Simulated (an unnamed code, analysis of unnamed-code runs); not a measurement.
# Charge state 0 of Tl_Si in Si (Fd-3m), part 2 of 2

Wanted: the geometry of Tl_Si at charge 0 in Si (Fd-3m), and the states that it brings. We take a cell of 216 host atoms with 1 Si taken out and 1 Tl put in.

unnamed code; plane-wave PAW DFT, r2SCAN; relaxation and single points of a defect supercell.

So far: Set-up; Geometry, r2SCAN.

### 2. Geometry, r2SCAN (continued)

Level of this step: plane-wave PAW DFT, r2SCAN; relaxation of all atoms of a defect supercell (unnamed code).

Step by step:

| step | energy less that of the first step (eV) | largest force component (eV/Å) |
| --- | --- | --- |
| 1 | 0.0000 | 2.7552 |
| 3 | -4.4572 | 0.6423 |
| 5 | -4.6045 | 0.0255 |
| 7 | -4.5993 | 0.1040 |
| 9 | -4.6056 | 0.0050 |

Relaxation step 7 was tried and not accepted.

The atoms that moved most (Å, from the sites as typed, ahead of the random displacement, the mean shift of all atoms taken out):

| atom | dx | dy | dz | length |
| --- | --- | --- | --- | --- |
| Si108 | 0.108 | 0.108 | -0.108 | 0.187 |
| Si106 | -0.095 | 0.125 | 0.095 | 0.184 |
| Si107 | 0.125 | -0.095 | 0.095 | 0.184 |
| Si105 | -0.095 | -0.095 | -0.125 | 0.183 |
| Si40 | -0.041 | 0.038 | 0.016 | 0.058 |
| Si110 | -0.016 | 0.038 | 0.041 | 0.058 |
| Si111 | 0.038 | -0.016 | 0.041 | 0.058 |
| Si78 | -0.016 | -0.041 | -0.038 | 0.058 |

The largest force component ends at 0.0050 eV/Å, within the tolerance of 0.01 eV/Å. The energy fell by 4.61 eV, counted from the randomly displaced start.

Neighbours of Tl109 at the end:

| atom | distance (Å) |
| --- | --- |
| Si106 | 2.527 |
| Si107 | 2.527 |
| Si105 | 2.527 |
| Si108 | 2.585 |
| Si39 | 3.852 |
| Si16 | 3.852 |
| Si86 | 3.852 |
| Si110 | 3.905 |
| Si111 | 3.905 |
| Si31 | 3.905 |
| Si40 | 3.905 |
| Si88 | 3.905 |
| Si78 | 3.906 |
| Si112 | 3.912 |
| Si103 | 3.913 |
| Si102 | 3.913 |

### 3. Levels and charges at this geometry

This run also reports how far each state near the gap is spread, and the spin density at the nuclei.

The input, q0_M1.point/input.yaml:

```yaml
crystal:
  checkpoint: "../q0_M1.relax_smeared.run"
  host: checkpoint
basis:
  ecutwfc: 500
  xc_grid: 2
hamiltonian:
  xc: r2scan
kpoints:
  mp_grid: { grid: [1, 1, 1] }
magnetization:
  spin_polarized: true
  initial_magnetization: 1
  spin_locking: { lock_magnetization: hard }
scf:
  occupations: { method: fermi_dirac, width: 0.01 }
  max_iter: 100
output:
  forces: true
  eigenvalues: true
  charged_corrections:
    epsilon: 13.32
    static_epsilon: 13.32
    defect_position: [0.416667, 0.416667, 0.416667]
  eigenstates: { localisation: true }
  populations: true
  efg: {}
checkpoint:
  read: "../q0_M1.relax_smeared.run"
  write: "../q0_M1.point.run"
  compress: false
  write_wavefunctions: false
  write_every: 100000
```

Run with:

```sh
$ dft run input.yaml --threads 12 --pin off --max-ram 56524MiB --backend cuda --events-out ev --progress --plain --runs-dir out
```

Numbers of over 12 decimals in the logs are rounded to 6 here.

Output:

```text
[...]
crystal.checkpoint: the structure is that of <dir>, a `relax` run, at its step 9: its result, under r2scan at a charge of 0 e; 216 atoms read, 0 with a starting moment; crystal.structure_sha256 for th [...]
Tl: output.efg is read without spin–orbit coupling, which moves field gradients at and beside such atoms by some per cent and up to a factor of two; PAW files take it under magnetization.noncollinear  [...]
[...]
Crystal: 216 atoms, lattice volume = 4356.894 Å³
[...]
k-points: 1
[...]
SCF iter   1: F=—  HF=-148852.796006 eV  |F-HF|=—  |Δ(HF+E_count)|=         —  Δρ=1.95e-7 (↑1.94e-7 ↓1.95e-7)  dr2=6.82e-9  dr2_τ=1.54e-11  dr2_m=6.70e-12  M=1.000 μB ∫|m|=1.220 μB  β_m=1.20  ethr=2.4 [...]
[...]
SCF 1 converged in 2 iterations: F = -148852.796006 eV  dr2 = 4.06e-9
[...]
SCF converged after 2 iterations
[...]
spilling = 0.009764 (of n_electrons = 873.000000)
[...]
```

It took 24 s on 1 × NVIDIA GB200 with 12 threads of Arm Neoverse V2, shared host; peak memory 4 GiB.

States next to the filling edge at the first k-point, on the run's own zero (eigenstates.tsv). The participation number counts the atoms that a state is spread over, of 216; bands count from 0.

| spin | band | energy (eV) | occupation | participation | largest share on | share |
| --- | --- | --- | --- | --- | --- | --- |
| down | 430 | 5.547 | 1.00 | 147.7 | Si131 | 0.01 |
| down | 431 | 5.822 | 1.00 | 51.0 | Si106 | 0.09 |
| down | 432 | 5.823 | 1.00 | 51.1 | Si105 | 0.08 |
| down | 433 | 5.889 | 1.00 | 56.7 | Si108 | 0.10 |
| down | 434 | 6.209 | 0.99 | 93.1 | Si106 | 0.06 |
| down | 435 | 6.209 | 0.99 | 92.9 | Si105 | 0.05 |
| down | 436 | 6.292 | 0.02 | 51.8 | Si108 | 0.09 |
| down | 437 | 7.015 | 0.00 | 168.2 | Si196 | 0.01 |
| down | 438 | 7.015 | 0.00 | 175.6 | Si196 | 0.01 |
| down | 439 | 7.015 | 0.00 | 180.5 | Si167 | 0.01 |
| down | 440 | 7.017 | 0.00 | 168.8 | Si215 | 0.01 |
| up | 431 | 5.799 | 1.00 | 45.0 | Si108 | 0.11 |
| up | 432 | 5.811 | 1.00 | 50.2 | Si106 | 0.09 |
| up | 433 | 5.812 | 1.00 | 50.1 | Si107 | 0.08 |
| up | 434 | 6.202 | 1.00 | 99.0 | Si106 | 0.05 |
| up | 435 | 6.202 | 1.00 | 98.9 | Si107 | 0.05 |
| up | 436 | 6.204 | 1.00 | 106.3 | Si108 | 0.05 |
| up | 437 | 7.012 | 0.00 | 184.1 | Si167 | 0.01 |
| up | 438 | 7.013 | 0.00 | 169.9 | Si196 | 0.01 |
| up | 439 | 7.013 | 0.00 | 169.1 | Si196 | 0.01 |
| up | 440 | 7.015 | 0.00 | 168.5 | Si200 | 0.01 |
| up | 441 | 7.015 | 0.00 | 168.6 | Si142 | 0.01 |

Under r2SCAN at the zone centre alone, the highest filled state is spin down, spread over 93 of 216 atoms, and the lowest empty one, 0.08 eV above it, is spin down, spread over 52 of 216 atoms.

The largest moments in the atoms' spheres: Si108 0.05, Tl109 0.02, Si201 0.01, Si123 0.01, Si170 0.01, Si39 0.01 μB.

Contact couplings A = (2/3) μ0 ge μB gN μN ρs / (2S h), for each element's most abundant magnetic isotope:

| atom | isotope | distance from the centre (Å) | contact spin density (e/Å³) | A (MHz) |
| --- | --- | --- | --- | --- |
| Tl109 | 205Tl | 0.04 | -1.74 | -674.6 |
| Si108 | 29Si | 2.55 | 0.264 | -34.7 |
| Si201 | 29Si | 5.96 | 0.0725 | -9.5 |
| Si170 | 29Si | 5.96 | 0.0724 | -9.5 |
| Si123 | 29Si | 5.96 | 0.0723 | -9.5 |
| Si16 | 29Si | 3.88 | 0.0436 | -5.7 |
| Si39 | 29Si | 3.88 | 0.0436 | -5.7 |
| Si86 | 29Si | 3.88 | 0.0435 | -5.7 |
| Si205 | 29Si | 7.72 | 0.0231 | -3.0 |
| Si173 | 29Si | 7.72 | 0.0231 | -3.0 |

From the caveats of place-levels on the r2SCAN run of this state at the zone centre alone, each cut to its opening words:

- charge 0 (1 μB): its only k-point is the zone centre, where a defect's energies can be off by tenths of an eV or more
- charge 0 (1 μB): flagged: stability check not made

### 4. Outcome

| Property | Result |
| --- | --- |
| charge | 0 |
| total moment | 1.00 μB, locked in the input |
| energy gained in the first finished relaxation of this state as set up | 4.61 eV, from the randomly displaced start |
| largest displacement from the ideal sites | 0.19 Å |
| neighbours of Tl109 | Si 2.53, Si 2.53, Si 2.53, Si 2.58, Si 3.85, Si 3.85, Si 3.85, Si 3.90, Si 3.90, Si 3.90, Si 3.91, Si 3.91, Si 3.91 Å |
| move of Tl109 off its site | 0.04 Å |
| highest filled state at the first k-point | spin down, spread over 93 of 216 atoms |
| lowest empty state at the first k-point | 0.08 eV above it, spin down, spread over 52 of 216 atoms |
| largest contact hyperfine coupling | -675 MHz (205Tl, Tl109) |

At charge 0 the cell relaxes by 4.61 eV from its start (a figure that depends in part on that start) in its first finished relaxation; after the last one (r2SCAN) atoms stand up to 0.19 Å from the ideal sites; at the first k-point the highest filled state is spread over 93 of 216 atoms and the lowest empty one lies 0.08 eV above it. place-levels (r2SCAN) holds charge 0 at 1 μB, and puts (+1/0) at 0.07 eV above the valence top, with a gap of 0.77 eV. The energy fell by 4.606 eV from the randomly displaced start; against the sites as typed, Si108 ends farthest off, by 0.19 Å, once the mean shift is taken out. Limits: r2SCAN makes the gap too small and tends to spread out bound carriers; spin–orbit coupling, which can matter with heavy atoms, is left out.

[Logs are printed without paths, hosts, clocks, repeated set-up lines and the standing remarks that a program may print on its own settings, such as how far it seeks lower states.]

[Hosts, paths, dates, database ids (printed as entryN), source tags and the programs' standing remarks are cut or masked in the printed files.]

[A defect's name tells the site on which it was built; relaxed atoms can leave that site.]

[For some hosts the program warned that the k-mesh of the response run may be too coarse for force constants and the static dielectric constant; such warnings are not shown here.]
